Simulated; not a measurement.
# InAs (F-43m): Grüneisen parameters

Aim: how the phonons of InAs (F-43m) shift with volume, and the thermal expansion that follows.

Calculated with an electronic-structure code; DFT PBEsol, scalar-relativistic, plane waves, PAW; PAW set soft_1.

The database entry behind the starting cell differs from later determinations by our own check (about 0.4 % short), so it need not match the best structure at ambient conditions.

### Step 1. Set-up

The structure is cubic, space group F-43m (No. 216). Conventional cell: a = 6.087 Å, b = 6.087 Å, c = 6.087 Å, α = 90.00°, β = 90.00°, γ = 90.00°. Nearest to In lie 4 As at 2.64 Å. Nearest to As lie 4 In at 2.64 Å. Farther neighbours are not listed.

As a file:

```cif
data_structure
_symmetry_space_group_name_H-M 'P 1'
_symmetry_Int_Tables_number 1
_cell_length_a 4.3042
_cell_length_b 4.3042
_cell_length_c 4.3042
_cell_angle_alpha 60.000
_cell_angle_beta 60.000
_cell_angle_gamma 60.000
_cell_volume 56.39
loop_
_atom_site_label
_atom_site_type_symbol
_atom_site_fract_x
_atom_site_fract_y
_atom_site_fract_z
_atom_site_occupancy
In1 In 0.00000 0.00000 0.00000 1
As2 As 0.25000 0.25000 0.25000 1
```

### Step 2. Phonons on a q mesh

The cell comes from relaxations at this level that are not shown. Stability and thermal properties need the whole zone. Linear response on a 4×4×4 q mesh gives force constants as far as a supercell of that size would.

The input, input.yaml:

```yaml
crystal:
  lattice:
    - [0.0, 3.0435397065, 3.0435397065]
    - [3.0435397065, 0.0, 3.0435397065]
    - [3.0435397065, 3.0435397065, 0.0]
  atoms:
    - { symbol: In, position: [0.0, 0.0, 0.0] }
    - { symbol: As, position: [0.25, 0.25, 0.25] }
kpoints:
  mp_grid: { grid: [12, 12, 12] }
hamiltonian:
  xc: pbesol
  pseudopotentials: { kind: paw, paw: { folder: soft_1 }, xc_functional: pbe }
scf:
  occupations: { method: methfessel_paxton, width: 0.2 }
output:
  eigenvalues: true
phonons:
  method: dfpt
  qmesh: [4, 4, 4]
  temperatures: { t_max: 1000, t_step: 50 }
  qpath:
    path:
      - [[0.0, 0.0, 0.0], [-0.5, -0.5, 0.0], [-0.375, -0.375, 0.25]]
      - [[-0.375, 0.0, 0.375], [0.0, 0.0, 0.0], [0.0, 0.0, 0.5], [-0.5, -0.25, 0.25], [-0.5, -0.5, 0.0]]
    npoints: 10
```

On the command line:

```
$ dft run input.yaml --threads 4 --pin off --max-ram 10240MiB --backend cpu --events-out ev --progress --plain --runs-dir out
```

Numbers of over 12 decimals in the logs are rounded to 6 here.

Output:

```text
Warning: phonons: the dynamical matrix that this run interpolates holds no multipole term above the dipole-dipole one, and a site of this crystal is no centre of inversion, so its interpolated transverse optical and acoustic branches and sound speeds can stay off near Gamma, and the density of states and the thermodynamics with them. What a run solves at a wave vector of phonons.qpoints, Gamma apart, where the deck admits one, is free of this, and under fd what a larger phonons.supercell samples
Engine: dft, x86_64-unknown-linux-gnu
Pseudopotentials: kind: paw
Pseudopotential: In, paw, valence charge 13, recommended cutoff 420 eV (normal), soft_1/In.paw
Pseudopotential: As, paw, valence charge 15, recommended cutoff 420 eV (normal), soft_1/As.paw
Functional definition: PBEsol
  exchange = pbesol_x
  correlation = pbesol_c
Crystal: 2 atoms, lattice volume = 56.385 Å³
Basis set: ecut = 420 eV, 1067 PW (Γ), exchange–correlation on 60×60×60 points (8 copies of the dense FFT grid, shifted against one another)
Bands: 18, of which v1, the nominal top of the filled ones, is band 14 counted from 1 (13 counted from 0)
Symmetry: 24 space group operations
k-points: 72 of 1728 (time reversal used)
Non-local potential: In, projectors of the file, l = 0: 2, l = 1: 2, l = 2: 2, l = 3: 1
Non-local potential: As, projectors of the file, l = 0: 2, l = 1: 2, l = 2: 3, l = 3: 1
PAW form: soft (Blöchl's): semilocal exchange-correlation on the pseudo side does not see the compensation charge
PAW frozen core: In, regenerated for the run's functional, and the local potential with it (the file was generated under x = pbe(κ = 0.804, μ = 0.219515), c = pbe(β = 0.066725))
PAW frozen core: As, regenerated for the run's functional, and the local potential with it (the file was generated under x = pbe(κ = 0.804, μ = 0.219515), c = pbe(β = 0.066725))
PAW one-centre angular grid: In, 590 points (default); XC on 64 Gauss nodes
PAW one-centre angular grid: As, 590 points (default); XC on 64 Gauss nodes
Initial density: superposition of atomic densities (chi_scale 0.1, normalization cell, long waves kept (reshape's long-wave potential 0.00 eV rms))
Initial wavefunctions: pseudopotential atomic-orbital guess
Functional: x = pbesol(κ = 0.804, μ = 0.123457), c = pbesol(β = 0.046)
SCF iter   1: F=—  HF=-10338.986117 eV  |F-HF|=—  |Δ(HF+E_count)|=         —  Δρ=2.82e-2  dr2=3.59e-1  ethr=3.10e-3  ⟨swp⟩=5.1  Hψ=6534  notcnv=0
preconditioner: auto → none  [insulator: Δε(μ)=0.774 eV  Ē_g=14.596 eV  σ=0.200 eV  W_gap=0.68  n_scr=14 (ndim 8)  ℏωp=21.0 eV  f_vac=0.010  D(μ)=0.06/eV (n_scr^D=0)  ε∞_Penn≈3.1]
SCF iter   2: F=—  HF=-10338.909268 eV  |F-HF|=—  |Δ(HF+E_count)|=   7.68e-2  S|Δr|=    0.00e0  Δρ=1.27e-2  dr2=6.55e-2  ethr=1.28e-3  ⟨swp⟩=2.0  Hψ=2137  notcnv=0
SCF iter   3: F=—  HF=-10338.897954 eV  |F-HF|=—  |Δ(HF+E_count)|=   1.13e-2  S|Δr|=    0.00e0  Δρ=1.82e-3  dr2=4.26e-3  ethr=2.34e-4  ⟨swp⟩=2.0  Hψ=1867  notcnv=0
SCF iter   4: F=—  HF=-10338.896378 eV  |F-HF|=—  |Δ(HF+E_count)|=   1.58e-3  S|Δr|=    0.00e0  Δρ=5.92e-4  dr2=1.18e-4  ethr=1.52e-5  ⟨swp⟩=2.0  Hψ=2305  notcnv=0
SCF iter   5: F=—  HF=-10338.896382 eV  |F-HF|=—  |Δ(HF+E_count)|=   3.31e-6  S|Δr|=    0.00e0  Δρ=1.92e-4  dr2=7.70e-6  ethr=4.20e-7  ⟨swp⟩=2.0  Hψ=2305  notcnv=0
SCF iter   6: F=—  HF=-10338.896390 eV  |F-HF|=—  |Δ(HF+E_count)|=   7.90e-6  S|Δr|=    0.00e0  Δρ=1.82e-5  dr2=9.43e-8  ethr=2.75e-8  ⟨swp⟩=2.0  Hψ=1535  notcnv=0
SCF iter   7: F=—  HF=-10338.896389 eV  |F-HF|=—  |Δ(HF+E_count)|=   2.78e-7  S|Δr|=    0.00e0  Δρ=4.83e-6  dr2=1.19e-8  ethr=3.37e-10  ⟨swp⟩=2.0  Hψ=2305  notcnv=0
SCF iter   8: F=—  HF=-10338.896389 eV  |F-HF|=—  |Δ(HF+E_count)|=   9.49e-9  S|Δr|=    0.00e0  Δρ=9.48e-7  dr2=2.97e-10  ethr=4.27e-11  ⟨swp⟩=2.0  Hψ=2305  notcnv=0
SCF iter   9: F=—  HF=-10338.896389 eV  |F-HF|=—  |Δ(HF+E_count)|=  1.60e-10  S|Δr|=    0.00e0  Δρ=1.60e-7  dr2=1.12e-11  ethr=1.06e-12  ⟨swp⟩=2.0  Hψ=2305  notcnv=0
SCF iter  10: F=-10338.896389 eV  HF=-10338.896389 eV  |F-HF|=0.00e0  |Δ(HF+E_count)|=  1.82e-11  S|Δr|=    0.00e0  Δρ=2.27e-8  dr2=1.61e-13  ethr=1.00e-12  ⟨swp⟩=5.4  Hψ=5029  notcnv=0
SCF 1 converged in 10 iterations: F = -10338.896389 eV  dr2 = 1.61e-13
  greatest PAW one-centre occupation: 0.999 electrons in one spin orbital (limit 2), on the As atom at site 1 (counted from 0), in its partial waves of l = 2
Initial density: read from a saved state, or passed on in memory by an earlier SCF of this step, an earlier step, the calling program or the single point that the run made first
iter 1 solved again at ethr=4.42e-8 eV; its pass at ethr=3.10e-3 eV (dr2=1.24e-5 eV) is discarded
SCF iter   1: F=—  HF=-10338.896389 eV  |F-HF|=—  |Δ(HF+E_count)|=         —  Δρ=9.77e-8  dr2=2.77e-12  ethr=4.42e-8  ⟨swp⟩=3.0  Hψ=10080  notcnv=0
eigensolver tolerance schedule: the retry pair's looser diagonalisation over-reported the residual by 4465054.40 of it (diagonalisation noise at an unbounded share of the residual, at the tolerance the schedule requests for it); recorded, not acted on — ethr = c·dr2/N_el stays at c = 1.0e-1
preconditioner: auto → none  [insulator: Δε(μ)=0.712 eV  Ē_g=14.559 eV  σ=0.200 eV  W_gap=0.68  n_scr=14 (ndim 8)  ℏωp=21.0 eV  f_vac=0.092  D(μ)=0.06/eV (n_scr^D=0)  ε∞_Penn≈3.1]
SCF iter   2: F=—  HF=-10338.896389 eV  |F-HF|=—  |Δ(HF+E_count)|=   4.57e-7  S|Δr|=    0.00e0  Δρ=7.42e-8  dr2=1.73e-12  ethr=1.00e-12  ⟨swp⟩=6.3  Hψ=6056  notcnv=0
SCF iter   3: F=-10338.896389 eV  HF=-10338.896389 eV  |F-HF|=0.00e0  |Δ(HF+E_count)|=  1.82e-12  S|Δr|=    0.00e0  Δρ=4.38e-8  dr2=6.15e-13  ethr=1.00e-12  ⟨swp⟩=2.0  Hψ=3155  notcnv=0
SCF 2 converged in 3 iterations: F = -10338.896389 eV  dr2 = 6.15e-13
k-points: 280 of 1728 (irreducible under 4 space group operations, time reversal used)
iter 1 solved again at ethr=4.27e-8 eV; its pass at ethr=3.10e-3 eV (dr2=1.20e-5 eV) is discarded
SCF iter   1: F=—  HF=-10338.896565 eV  |F-HF|=—  |Δ(HF+E_count)|=         —  Δρ=1.93e-6  dr2=3.86e-9  ethr=4.27e-8  ⟨swp⟩=3.0  Hψ=36105  notcnv=0  defer=550
preconditioner: auto → none  [insulator: Δε(μ)=0.000 eV  Ē_g=14.559 eV  n_scr=14 (ndim 8)  ℏωp=21.0 eV  f_vac=0.092  ε∞_Penn≈3.1]
SCF iter   2: F=—  HF=-10338.896565 eV  |F-HF|=—  |Δ(HF+E_count)|=   1.53e-7  Δρ=4.27e-7  dr2=1.01e-10  ethr=1.38e-11  ⟨swp⟩=2.4  Hψ=9252  notcnv=0  defer=509
SCF iter   3: F=-10338.896565 eV  HF=-10338.896565 eV  |F-HF|=3.64e-12  |Δ(HF+E_count)|=  5.46e-11  Δρ=1.97e-7  dr2=1.89e-11  ethr=1.00e-12  ⟨swp⟩=6.0  Hψ=20646  notcnv=0
WARN: a fill by count may have filled part of one level: at k-index 0 the highest filled band, 7.277212 eV, and the lowest empty band, 7.277212 eV, stand 5.329e-15 eV apart, within the solve's uncertainty, 1.000e-5 eV. If they are one level, whatever splits it, however little, can move the result. A smearing (`scf.occupations.method` with a `width`) well over the split that the run's distortions make, where the deck  [...]
SCF 3 converged in 3 iterations: F = -10338.896565 eV  dr2 = 1.89e-11
NSCF: frozen V_eff on 37 k-points
phonons: the run's symmetry doesn't show that the Born effective charges vanish, and it interpolates frequencies without the dipole-dipole term. In a polar insulator or semiconductor they then lack LO-TO splitting, and the branches near Gamma, sound speeds, density of states, thermodynamics and thermal conductivity can be off. Where the input admits it, phonons.dielectric: true or phonons.non_analytic_term supplies t [...]
NSCF: frozen V_eff on 72 k-points
NSCF: frozen V_eff on 163 k-points
DFPT response loops at q = (0, 0, 0) (fractional): preconditioner auto → Kerker (q_TF=auto, 2.428 Å⁻¹) (partly filled bands, converged f_vac=0.092); β = 1.00, the filter's whole step (`scf.mixing.beta` (0.50) is not read by the response loops under this deck's `scf.mixing.preconditioner`; to damp them name `kerker` or `kerker_dos`, under which they read `scf.mixing.beta`, and type it under 1.00, their step now; both keys bind the ground state too); Broyden in place of MSR1
NSCF: frozen V_eff on 1872 k-points
DFPT response loops at q = (0, 0, 0.25) (fractional): mixed as the last ones told, above
NSCF: frozen V_eff on 952 k-points
DFPT response loops at q = (0, 0, -0.5) (fractional): mixed as the last ones told, above
NSCF: frozen V_eff on 1020 k-points
DFPT response loops at q = (0, 0.25, 0.25) (fractional): mixed as the last ones told, above
NSCF: frozen V_eff on 3456 k-points
DFPT response loops at q = (0, 0.25, -0.5) (fractional): mixed as the last ones told, above
NSCF: frozen V_eff on 1872 k-points
DFPT response loops at q = (0, 0.25, -0.25) (fractional): mixed as the last ones told, above
NSCF: frozen V_eff on 560 k-points
DFPT response loops at q = (0, -0.5, -0.5) (fractional): mixed as the last ones told, above
NSCF: frozen V_eff on 1020 k-points
DFPT response loops at q = (0.25, -0.5, -0.25) (fractional): mixed as the last ones told, above
SCF converged after 10 iterations
Stability not checked: this state was not tested for a lower state beside it, because cold or Methfessel-Paxton smearing, or corrected tetrahedra, fill the levels in a way that the test cannot read (fill_not_monotonic; see scf.lower_state_search)
Free energy (F): -10338.896389 eV
Harris-Foulkes:  -10338.896389 eV  (|F-HF|=0.00e0)
Internal energy: -10338.896832 eV  (E = F + TS)
E sigma→0 (E₀):  -10338.896500 eV
Entropy (-TS):   0.000443 eV (0.222 meV/atom)
Fermi energy:    7.321092 eV
Step filling:    the computed levels leave a gap of 0.0000 eV = 0.0 smearing widths at the electron count; against every level under it full and every level over it empty, smearing changes F+E_penalty+E_count by +0.175 meV and its σ→0 estimate by +0.064 meV
--- Per-component energies (eV) ---
  E_band       = -326.799575
  E_kinetic    = 316.604830
  E_local      = -3505.722117  (includes V_loc(G=0)·N_el)
  E_nonlocal   = -63.451197
  E_hartree    = 1739.979467
  E_xc         = -211.384387
  E_vxc        = -163.016379  (∫ρ·V_xc dr)
  E_paw        = -6109.538388  (= ΣΔE_a)
  E_vpaw       = -391.173813  (= ΣTr[D̂ρ^β])
  E_aug_tail   = 0.000146  (compensation charges beyond the density's cutoff)
  E_ewald      = -2506.587519
  E_core_change = 1.202334  (= ΣΔE_core)
  E_smearing   = 0.000443  (= −TS)
  E_closure    = -0.000000  (closes the sum)
  Σ components = -10338.896389   (vs F -10338.896389, Δ=0.00e0)
--- Band table (eV; the first three rows and the last of 72) ---
  k-point 0: bands = [... 10 lower, -4.4882, 6.8893, 7.2772, 7.2772, 7.2772, 11.1364, 11.1364, 11.1364]
  k-point 1: bands = [... 10 lower, -4.4177, 5.9342, 7.1880, 7.1880, 7.9895, 11.1505, 11.2689, 11.2689]
  k-point 2: bands = [... 10 lower, -4.2139, 4.7377, 6.9710, 6.9710, 8.4038, 11.4897, 11.5721, 11.5721]
  k-point 71: bands = [... 10 lower, -2.4979, 1.6285, 4.3780, 4.4615, 11.3742, 11.4840, 12.1527, 13.2544]
--- Phonons (Γ-DFPT): 2 representative perturbations + reference (Σ response iterations 6) ---
  ASR residual: 5.154e-5 → 0.000e0 eV/Å²; symmetrization residual: 1.410e-5 eV/Å²
  ASR residual per site (eV/Å²): 5.15e-5 4.10e-5
  Γ frequencies (cm⁻¹): 0.00 0.00 0.00 207.97 207.97 207.97
--- Phonons (arbitrary-q DFPT): 8 irreducible q on the 4×4×4 mesh ---
  q = [0.0000, 0.0000, 0.0000] (star 1, of the zone-centre solve; hermiticity 3.91e-6, symmetrization 2.94e-12): -0.00 -0.00 -0.00 207.97 207.97 207.97
  q = [0.0000, 0.0000, 0.2500] (star 8, 2 solved perturbations on 936 of 1728 k-point pairs; hermiticity 3.47e-6, symmetrization 1.05e-12): 34.69 34.69 96.37 208.50 208.50 219.34
  q = [0.0000, 0.0000, -0.5000] (star 4, 2 solved perturbations on 476 of 1728 k-point pairs; hermiticity 3.03e-6, symmetrization 4.58e-12): 40.79 40.79 147.50 200.07 209.32 209.32
  q = [0.0000, 0.2500, 0.2500] (star 6, 4 solved perturbations in 1608 linear systems a pass and spin channel, the states on 510 of 1728 k-point pairs; hermiticity 3.50e-6, symmetrization 4.52e-13): 46.22 46.22 99.23 207.56 207.56 220.34
  q = [0.0000, 0.2500, -0.5000] (star 24, 4 solved perturbations in 5328 linear systems a pass and spin channel, the states on 1728 of 1728 k-point pairs; hermiticity 4.07e-6, symmetrization 7.38e-13): 49.32 66.86 135.44 192.02 208.47 218.48
  q = [0.0000, 0.2500, -0.2500] (star 12, 4 solved perturbations in 2892 linear systems a pass and spin channel, the states on 936 of 1728 k-point pairs; hermiticity 2.92e-6, symmetrization 1.99e-12): 48.04 67.43 120.86 194.43 207.50 221.13
  q = [0.0000, -0.5000, -0.5000] (star 3, 4 solved perturbations in 886 linear systems a pass and spin channel, the states on 280 of 1728 k-point pairs; hermiticity 3.88e-6, symmetrization 3.74e-13): 48.48 48.48 164.54 191.93 209.83 209.83
  q = [0.2500, -0.5000, -0.2500] (star 6, 4 solved perturbations in 1544 linear systems a pass and spin channel, the states on 510 of 1728 k-point pairs; hermiticity 3.40e-6, symmetrization 3.55e-12): 60.55 73.24 144.56 177.23 210.35 220.60
  sum rule: each row above includes the acoustic sum rule's correction from the zone centre's row sums; it moved no ω² by more than (0.39 cm⁻¹)²
  mesh force constants: q→R imaginary residual 2.05e-18; ASR residual 5.154e-5 → 0.000e0 eV/Å²; symmetrization residual 7.994e-15 eV/Å²
  interpolated dispersion: 62 rows × 6 modes
  density of states and harmonic sums: on the 20×20×20 q-mesh, interpolated from the force constants of a 4×4×4 supercell (no non-analytic term)
  largest difference from the sums on the solved wave vectors: F 1.22e-2 eV, S 1.62e-5 and C_V 4.01e-6 eV/K
  zero-point energy: 0.052917 eV/cell   skipped modes (ω ≤ 0): 3   left out of the sums: 6.25e-5 of the cell's modes: C_V's classical limit lies that fraction below 3 k_B per atom; for a crystal, a wire or a layer, F and S can be off by more, and a phonons.interpolated_qmesh denser along its periods is the remedy for the sampling
```

Wall time 3.9 min (4 threads of Intel Xeon 6975P-C (Granite Rapids), shared host); peak memory 3.9 GiB.

This step gave:

```
volume per atom                                            : 28.19 Å³
gap on the k-mesh                                          : 0 eV
sum-rule residual before enforcement                       : 5.15e-5 eV/Å²
lowest frequency on the path                               : 0 cm⁻¹
point group                                                : -43m
highest frequency on the path or at a solved wavevector    : 222.2 cm⁻¹
mean frequency                                             : 142.3 cm⁻¹
Debye temperature (second moment)                          : 295 K
logarithmic mean frequency                                 : 119.5 cm⁻¹
highest optical mode at the zone centre (no LO-TO term)    : 208.0 cm⁻¹
lowest optical zone-centre mode                            : 208.0 cm⁻¹
lowest mode on the q mesh (acoustic modes at Γ apart)      : 34.69 cm⁻¹
zero-point energy per atom                                 : 26.46 meV
heat capacity at 300 K                                     : 23.79 J/(mol atoms K)
vibrational entropy at 300 K                               : 39.43 J/(mol atoms K)
edges of the widest gap between branches, on path and mesh : 164.5, 177.2 cm⁻¹
```

Frequencies (cm⁻¹) solved at each irreducible wavevector; negative means imaginary. Frequencies by wavevector, by row:

```tsv
q in reciprocal lattice units	star	mode 1	mode 2	mode 3	mode 4	mode 5	mode 6
0 0 0	1	0	0	0	208	208	208
0 0 0.25	8	34.7	34.7	96.4	208.5	208.5	219.3
0 0 -0.5	4	40.8	40.8	147.5	200.1	209.3	209.3
0 0.25 0.25	6	46.2	46.2	99.2	207.6	207.6	220.3
0 0.25 -0.5	24	49.3	66.9	135.4	192	208.5	218.5
0 0.25 -0.25	12	48	67.4	120.9	194.4	207.5	221.1
0 -0.5 -0.5	3	48.5	48.5	164.5	191.9	209.8	209.8
0.25 -0.5 -0.25	6	60.5	73.2	144.6	177.2	210.3	220.6
```

Symmetry leaves 8 wavevectors to solve. The lowest mode among them, the acoustic zeros apart, lies at q = (0, 0, 0.25) and is real, 34.7 cm⁻¹.

### Step 3. Relaxing at another volume, volume ratio 0.97

The volume is scaled by 0.97 and held; symmetry leaves nothing to relax, so this is a single point. The modes can then be followed against volume.

input.yaml, the sections that differ from step 2:

```yaml
crystal:
  lattice:
    - [0.0, 3.0127947791, 3.0127947791]
    - [3.0127947791, 0.0, 3.0127947791]
    - [3.0127947791, 3.0127947791, 0.0]
  atoms:
    - { symbol: In, position: [0.0, 0.0, 0.0] }
    - { symbol: As, position: [0.25, 0.25, 0.25] }
output:
  forces: true
  stress: true
  eigenvalues: true
# kpoints, hamiltonian, scf: as in step 2
# phonons: removed
```

Output:

```text
[...]
Crystal: 2 atoms, lattice volume = 54.694 Å³
Basis set: ecut = 420 eV, 1067 PW (Γ), exchange–correlation on 60×60×60 points (8 copies of the dense FFT grid, shifted against one another)
Bands: 18, of which v1, the nominal top of the filled ones, is band 14 counted from 1 (13 counted from 0)
Symmetry: 24 space group operations
[...]
k-points: 72 of 1728 (time reversal used)
[...]
--- Band table (eV; the first three rows and the last of 72) ---
  k-point 0: bands = [... 10 lower, -4.2844, 7.4427, 7.6777, 7.6777, 7.6777, 11.5504, 11.5504, 11.5504]
  k-point 1: bands = [... 10 lower, -4.2096, 6.3824, 7.5836, 7.5836, 8.4783, 11.5745, 11.6885, 11.6885]
  k-point 2: bands = [... 10 lower, -3.9939, 5.1337, 7.3557, 7.3557, 8.8925, 11.9476, 12.0026, 12.0026]
  k-point 71: bands = [... 10 lower, -2.1584, 1.9065, 4.6507, 4.7285, 11.8947, 11.9054, 12.6364, 13.6690]
[key lines of the parts left out:]
SCF converged after 7 iterations
Free energy (F): -10338.886942 eV
Fermi energy:    7.720090 eV
P = ⅓ Tr σ = 1.8337 GPa (18.337 kbar)
```

Elapsed: 1.2 s, on 4 threads; peak memory 0.41 GiB.

This step gave:

```yaml
pressure: 1.834 GPa
volume_per_atom: 27.35 Å³
```

The run ends at a pressure of 1.83 GPa.

(Continued in part 2 of 2.)

[Logs are printed without paths, hosts, clocks, repeated set-up lines and the standing remarks that a program may print on its own settings, such as how far it seeks lower states.]

[Hosts, paths, dates, database ids (printed as entryN), source tags and the programs' standing remarks are cut or masked in the printed files.]
